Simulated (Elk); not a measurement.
## Which kernel shows the exciton? All-electron spectra of MgS (Niningerite)

Aim: the absorption spectrum of MgS (Niningerite) from independent particles, RPA, two TDDFT kernels and the Bethe-Salpeter equation.

Calculated with Elk 11.2.3 (patched build); PBE with a scissors shift, linear response and BSE, all-electron APW+lo.

Most raw output is cut from this account.

**1. Set-up**

It takes space group Fm-3m (No. 225, cubic). Conventional cell: a = 5.203 Å, b = 5.203 Å, c = 5.203 Å, α = 90.00°, β = 90.00°, γ = 90.00°. Nearest to Mg lie 6 S at 2.60 Å. S has 6 Mg at 2.60 Å nearest. Farther neighbours and most contacts between anions are not listed.

The cell and positions come from the Crystallography Open Database and are kept as given unless a step says otherwise.

**2. Ground state**

Input file elk.in:

```
tasks
  0

xctype
  20

rgkmax
  8.5

gmaxvr
  18.0

lmaxapw
  10

lmaxo
  8

nxlo
  2

lorbcnd
  .true.

autolinengy
  .true.

tshift
  .false.

ngridk
  6 6 6

swidth
  0.0005

maxscl
  80

sppath
  './'

avec
  0.0000000000 4.9164059721 4.9164059721
  4.9164059721 0.0000000000 4.9164059721
  4.9164059721 4.9164059721 0.0000000000

atoms
  2
  'Mg.in'
  1
  0.0000000000 0.0000000000 0.0000000000
  'S.in'
  1
  0.5000000000 0.5000000000 0.5000000000
```

Command:

```bash
$ OMP_NUM_THREADS=4 elk > log
```

It took 8 s on 4 threads of Arm Neoverse V1, shared host; peak memory 0.13 GiB; 22 s of CPU time.

Gap 2.78 eV, least direct gap 3.72 eV on this mesh.

**3. TB09 potential**

The TB09 potential is fitted to give wider gaps than a GGA at the cost of a density functional; the difference of the two least direct gaps sets the scissors shift.

elk.in: that of step 2 with these lines changed.

```diff
@@ -4,3 +4,3 @@
 xctype
-  20
+  100 208 12
 
@@ -18,9 +18,3 @@
 
-nxlo
-  2
-
 lorbcnd
-  .true.
-
-autolinengy
   .true.
@@ -37,3 +31,12 @@
 maxscl
-  80
+  35
+
+mixtype
+  3
+
+epspot
+  1.e-5
+
+epsengy
+  1.0
```

Command:

```bash
$ OMP_NUM_THREADS=4 elk > log
```

The job ended after 27 s (4 threads; peak memory 0.15 GiB).

Gap 4.03 eV, least direct gap 5.22 eV on this mesh. The potential's own target was not met, but the gap had settled. The shift taken is 1.507 eV.

**4. Shifted mesh for spectra**

Spectra converge faster on a mesh shifted off the symmetry points, so the states are solved again there.

elk.in: that of step 3 with these lines changed.

```diff
@@ -4,3 +4,3 @@
 xctype
-  100 208 12
+  20
 
@@ -18,3 +18,9 @@
 
+nxlo
+  2
+
 lorbcnd
+  .true.
+
+autolinengy
   .true.
@@ -25,3 +31,3 @@
 ngridk
-  6 6 6
+  4 4 4
 
@@ -31,12 +37,9 @@
 maxscl
-  35
+  80
 
-mixtype
-  3
+vkloff
+  0.05 0.15 0.25
 
-epspot
-  1.e-5
-
-epsengy
-  1.0
+nempty
+  10
```

Command:

```bash
$ OMP_NUM_THREADS=4 elk > log
```

Run time: 20 s. Hardware: 4 threads; peak memory 0.15 GiB; 70 s of CPU time.

Gap 2.91 eV, least direct gap 3.95 eV on this mesh.

**5. Independent particles**

The simplest spectrum: a sum over transitions, no local fields.

elk.in: that of step 4 with these lines changed.

```diff
@@ -1,3 +1,4 @@
 tasks
-  0
+  120
+  121
 
@@ -33,8 +34,2 @@
 
-swidth
-  0.0005
-
-maxscl
-  80
-
 vkloff
@@ -44,2 +39,20 @@
   10
+
+swidth
+  0.00551
+
+scissor
+  0.05539
+
+gmaxrf
+  2.5
+
+wplot
+  284 100 0
+  0.0 0.5227
+
+optcomp
+  1 1
+  2 2
+  3 3
```

Command:

```bash
$ OMP_NUM_THREADS=4 elk > log
```

Run time: 1.4 s. Hardware: 4 threads; peak memory 0.1 GiB; 4.3 s of CPU time.

ε(0) = 5.45, tallest peak 21.3 at 6.96 eV.

**6. RPA with local fields**

Local fields come in through the Hartree kernel.

elk.in: that of step 5 with these lines changed.

```diff
@@ -1,4 +1,3 @@
 tasks
-  120
-  121
+  320
 
@@ -47,3 +46,3 @@
 gmaxrf
-  2.5
+  1.5
 
@@ -57,2 +56,5 @@
   3 3
+
+fxctype
+  1
```

Command:

```bash
$ OMP_NUM_THREADS=4 elk > log
```

It took 3.4 s on 4 threads; peak memory 0.11 GiB.

ε(0) = 4.81, tallest peak 17.6 at 6.91 eV.

**7. Bootstrap kernel**

The bootstrap kernel is long-ranged and tied to the screening, and can bind an exciton.

elk.in: that of step 6 with these lines changed.

```diff
@@ -58,3 +58,3 @@
 fxctype
-  1
+  210
```

Command:

```bash
$ OMP_NUM_THREADS=4 elk > log
```

The job ended after 3.3 s (4 threads; peak memory 0.11 GiB).

ε(0) = 5.42, tallest peak 28.4 at 6.71 eV.

**8. Adiabatic LDA kernel**

A local kernel lacks the 1/q² term that binds excitons in a solid.

elk.in: that of step 7 with these lines changed.

```diff
@@ -58,3 +58,3 @@
 fxctype
-  210
+  3
```

Command:

```bash
$ OMP_NUM_THREADS=4 elk > log
```

Wall time 4.5 s (4 threads); peak memory 0.11 GiB; 13 s of CPU time.

ε(0) = 4.94, tallest peak 18.2 at 6.91 eV.

**9. Inverse dielectric matrix**

The static inverse dielectric matrix screens the electron-hole attraction in the next steps.

elk.in: that of step 8 with these lines changed.

```diff
@@ -1,3 +1,3 @@
 tasks
-  320
+  180
 
@@ -46,3 +46,3 @@
 gmaxrf
-  1.5
+  2.5
 
@@ -56,5 +56,2 @@
   3 3
-
-fxctype
-  3
```

Command:

```bash
$ OMP_NUM_THREADS=4 elk > log
```

Run time: 35 s. Hardware: 4 threads; peak memory 0.11 GiB; 2.2 min of CPU time.

**10. BSE**

Light makes an electron and a hole together. The Bethe-Salpeter equation adds their screened attraction and their exchange, in a window of bands around the gap.

elk.in: that of step 9 with these lines changed.

```diff
@@ -1,3 +1,5 @@
 tasks
-  180
+  185
+  186
+  187
 
@@ -57,2 +59,8 @@
 
+nvbse
+  3
+
+ncbse
+  3
+
 sppath
```

Command:

```bash
$ OMP_NUM_THREADS=4 elk > log
```

Elapsed: 34 s, on 4 threads; peak memory 0.12 GiB.

ε(0) = 5.77, tallest peak 28.6 at 5.96 eV; lowest state 4.869 eV.

Broadening 0.15 eV; scissors 1.51 eV from TB09; shifted mesh; transition window only; mean of xx, yy and zz. Limits: finite bands, cutoff and mesh; coarse k mesh; exciton not shown settled in the k mesh. The ε₂, BSE by photon energy; read off at these points:

```csv
photon energy (eV),"ε₂, BSE"
0.000,0
0.250,0.00915
0.500,0.0185
0.750,0.0283
1.000,0.0387
1.250,0.0500
1.500,0.0626
1.750,0.0769
2.000,0.0935
2.250,0.113
2.500,0.137
2.750,0.167
3.000,0.205
3.250,0.257
3.500,0.328
3.750,0.435
4.000,0.611
4.250,0.948
4.500,1.81
4.750,5.62
4.908,9.68
5.000,8.58
5.250,6.23
5.500,13.0
5.750,15.2
5.960,28.6
6.000,28.2
6.250,14.7
6.500,9.60
6.750,10.4
7.000,6.72
7.250,6.27
7.500,5.73
7.750,5.29
8.000,3.41
8.250,3.21
8.500,4.75
8.750,5.34
9.000,5.66
9.250,5.82
9.500,4.53
9.750,2.93
10.000,2.21
10.250,2.12
10.500,2.75
10.750,2.08
11.000,1.61
11.250,1.65
11.500,1.82
11.750,1.45
12.000,1.22
12.250,0.833
12.500,0.718
12.750,0.518
13.000,0.322
13.250,0.206
13.500,0.194
13.750,0.143
14.000,0.115
```

**11. BSE, triplet (no exchange term)**

elk.in: that of step 10 with these lines changed.

```diff
@@ -65,2 +65,5 @@
 
+hxbse
+  .false.
+
 sppath
```

Command:

```bash
$ OMP_NUM_THREADS=4 elk > log
```

It took 25 s on 4 threads; peak memory 0.12 GiB.

The lowest triplet lies at 4.831 eV; without spin-orbit coupling triplets are dark, so no spectrum is read.

**12. BSE, no direct term**

elk.in: that of step 11 with these lines changed.

```diff
@@ -65,3 +65,3 @@
 
-hxbse
+hdbse
   .false.
```

Command:

```bash
$ OMP_NUM_THREADS=4 elk > log
```

Elapsed: 10 s, on 4 threads; peak memory 0.12 GiB; 51 s of CPU time.

ε(0) = 4.76, tallest peak 16.8 at 7.01 eV; lowest state 5.479 eV.

**13. BSE, fewer transitions**

elk.in: that of step 12 with these lines changed.

```diff
@@ -60,9 +60,6 @@
 nvbse
-  3
+  2
 
 ncbse
-  3
-
-hdbse
-  .false.
+  2
```

Command:

```bash
$ OMP_NUM_THREADS=4 elk > log
```

Wall time 25 s (4 threads); peak memory 0.11 GiB; 1.8 min of CPU time.

ε(0) = 5.12, tallest peak 29.4 at 6.01 eV; lowest state 4.876 eV.

**14. BSE, beyond Tamm-Dancoff**

elk.in: that of step 13 with these lines changed.

```diff
@@ -60,6 +60,9 @@
 nvbse
-  2
+  3
 
 ncbse
-  2
+  3
+
+bsefull
+  .true.
```

Command:

```bash
$ OMP_NUM_THREADS=4 elk > log
```

The job ended after 57 s (4 threads; peak memory 0.15 GiB).

ε(0) = 5.79, tallest peak 28.8 at 5.96 eV; lowest state 4.869 eV.

**15. BSE, more valence bands than there are**

elk.in: that of step 14 with these lines changed.

```diff
@@ -60,3 +60,3 @@
 nvbse
-  3
+  200
 
@@ -64,5 +64,2 @@
   3
-
-bsefull
-  .true.
```

Command:

```bash
$ OMP_NUM_THREADS=4 elk > log
```

Run time: 0.38 s. Hardware: 4 threads; peak memory 0.09 GiB.

The run stopped with an error after 0.38 s.

The program's words: Error(genidxbse): not enough valence states, reduce nvbse

The fault put into this input: more valence bands than there are.

**16. The spectra together**

All on the shifted 4×4×4 mesh, broadened by 0.15 eV. Times are wall times on 4 threads of Arm Neoverse V1, shared host, good to a factor of about two. BSE times leave out the screening step.

```csv
level,ε(0),tallest peak (eV),height,lowest state (eV),binding (eV),time
independent particles,5.45,6.96,21.3,-,-,1.4 s
RPA with local fields,4.81,6.91,17.6,-,-,3.4 s
bootstrap kernel,5.42,6.71,28.4,-,-,3.3 s
adiabatic LDA kernel,4.94,6.91,18.2,-,-,4.5 s
BSE,5.77,5.96,28.6,4.869,0.592,34 s
"BSE, triplet (no exchange term)",-,-,-,4.831,0.631,25 s
"BSE, no direct term",4.76,7.01,16.8,5.479,-0.017,10 s
"BSE, fewer transitions",5.12,6.01,29.4,4.876,0.586,25 s
"BSE, beyond Tamm-Dancoff",5.79,5.96,28.8,4.869,0.592,57 s
```

**17. Results**

| Quantity | Value |
| --- | --- |
| PBE gap | 2.78 eV |
| TB09 gap | 4.03 eV (loop not fully converged; the shift rests on it) |
| lowest exciton, BSE | 4.87 eV (not settled in the k mesh) |
| kernel nearest to BSE | bootstrap kernel |

What this shows: Judged by the weight under ε₂ up to 1 eV above the direct gap, bootstrap kernel comes nearest to BSE (38 % of it); the others hold 20 % (independent particles), 18 % (adiabatic LDA kernel) and 18 % (RPA with local fields). BSE puts the lowest exciton at 4.87 eV, 0.59 eV under the least direct gap on this mesh; one mesh cell's Coulomb term is 0.65 eV, so the binding is not shown settled. Local fields lower ε(0) from 5.45 to 4.81. BSE gives 5.77 from its narrow window of bands, against 4.76 without the direct term. No kernel puts its tallest peak under the direct gap; smaller peaks under it are not judged by this test. The variant «triplet (no exchange term)» moves the lowest state by −0.039 eV. The variant «no direct term» moves the lowest state by +0.609 eV. The variant «fewer transitions» moves the lowest state by +0.006 eV. The variant «beyond Tamm-Dancoff» moves the lowest state by under 1 meV. The mesh is coarse, so peak shapes are jagged and only trends between levels carry over. The shifted mesh breaks the symmetry, so axes that should agree can differ.

[Paths, hosts, dates, memory and timing lines, banners, echoed tables and standing remarks are left out of the program output.]

[Logs are printed without paths, hosts, clocks, repeated set-up lines and the standing remarks that a program may print on its own settings, such as how far it seeks lower states.]

[Runs of the session that timed out or met a known fault of the program may be left out.]

[Hosts, paths, dates, database ids (printed as entryN), source tags and the programs' standing remarks are cut or masked in the printed files.]
